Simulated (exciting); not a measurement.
Two BSE runs for the F K edge of LaF3, space group Fm-3m. Run A: exciting, all-electron LAPW+lo, LDA, exchange and screened direct term (singlet BSE), 4×4×4 shifted k points, 32 conduction bands, |G+q| up to 3 bohr⁻¹, full RPA screening with nempty = 54, Lorentzian half width 0.45 eV. Run B differs in one setting: k mesh, kernel cutoff, basis, band set, screening or width.

Energy from the Kohn–Sham onset, core level to the lowest empty state found on the meshes used; one zero for both, scaled to A's maximum:

```
E (eV)     A     B
  -6.5  0.01  0.00
  -6.0  0.01  0.00
  -5.5  0.02  0.00
  -5.0  0.02  0.01
  -4.5  0.03  0.01
  -4.0  0.03  0.01
  -3.5  0.04  0.01
  -3.0  0.07  0.02
  -2.5  0.11  0.03
  -2.0  0.26  0.10
  -1.5  0.54  1.51
  -1.0  0.35  0.16
  -0.5  0.26  0.16
   0.0  0.34  0.11
   0.5  0.72  0.60
   1.0  0.86  0.53
   1.5  0.98  1.72
   2.0  0.82  0.99
   2.5  0.54  0.53
   3.0  0.35  0.28
   3.5  0.22  0.14
   4.0  0.14  0.05
   4.5  0.12  0.06
   5.0  0.14  0.08
   5.5  0.17  0.15
   6.0  0.21  0.20
   6.5  0.26  0.26
   7.0  0.31  0.25
   7.5  0.37  0.45
   8.0  0.31  0.35
   8.5  0.25  0.14
   9.0  0.30  0.27
   9.5  0.43  0.63
  10.0  0.41  0.42
  10.5  0.40  0.29
  11.0  0.50  1.03
  11.5  0.33  0.22
  12.0  0.21  0.15
  12.5  0.17  0.12
  13.0  0.15  0.13
  13.5  0.14  0.11
  14.0  0.17  0.15
  14.5  0.19  0.19
  15.0  0.19  0.20
  15.5  0.19  0.19
  16.0  0.20  0.24
  16.5  0.19  0.22
  17.0  0.17  0.20
  17.5  0.15  0.16
  18.0  0.12  0.07
  18.5  0.12  0.11
  19.0  0.13  0.14
  19.5  0.12  0.09
  20.0  0.14  0.12
  20.5  0.18  0.19
  21.0  0.19  0.17
  21.5  0.24  0.24
  22.0  0.28  0.36
  22.5  0.28  0.37
  23.0  0.22  0.23
  23.5  0.15  0.12
  24.0  0.13  0.12
  24.5  0.11  0.08
  25.0  0.11  0.10
```

Question: Which is the likeliest?

The half width (eV) from 0.45 to 0.11. Against run A the r.m.s. difference is 57 %. The highest maximum lies at 0.7 eV (2.83), against 1.6 eV (1.00). Only the width of each line changes; the area stays. A table step wider than the lines misses their tops. Other settings could leave a like mark; this is the change that was made.

Wall times of the underlying runs (exciting, LDA, LAPW, LaF3, 4 atoms, k-mesh 4×4×4), on shared hosts:

| run | empty bands | hardware | wall time |
| --- | --- | --- | --- |
| SCF | – | 2 MPI ranks of Intel Xeon at 2.50GHz (Skylake/Cascade Lake) | 57 s |
| core-level BSE, from stored matrix elements | 32 | 2 MPI ranks of Intel Xeon at 2.50GHz (Skylake/Cascade Lake) | 40 min |
| core-level BSE, from stored matrix elements | 32 | 2 threads of Intel Xeon at 2.50GHz (Skylake/Cascade Lake) | 2.8 min |

Each time is that of one step. Some steps read the files of earlier runs, which need not all be listed here.

[Banner, clock and machine lines of the logs are left out without a mark of their own.]

[Logs are printed without paths, hosts, clocks, repeated set-up lines and the standing remarks that a program may print on its own settings, such as how far it seeks lower states.]

[Hosts, paths, dates, database ids (printed as entryN), source tags and the programs' standing remarks are cut or masked in the printed files.]
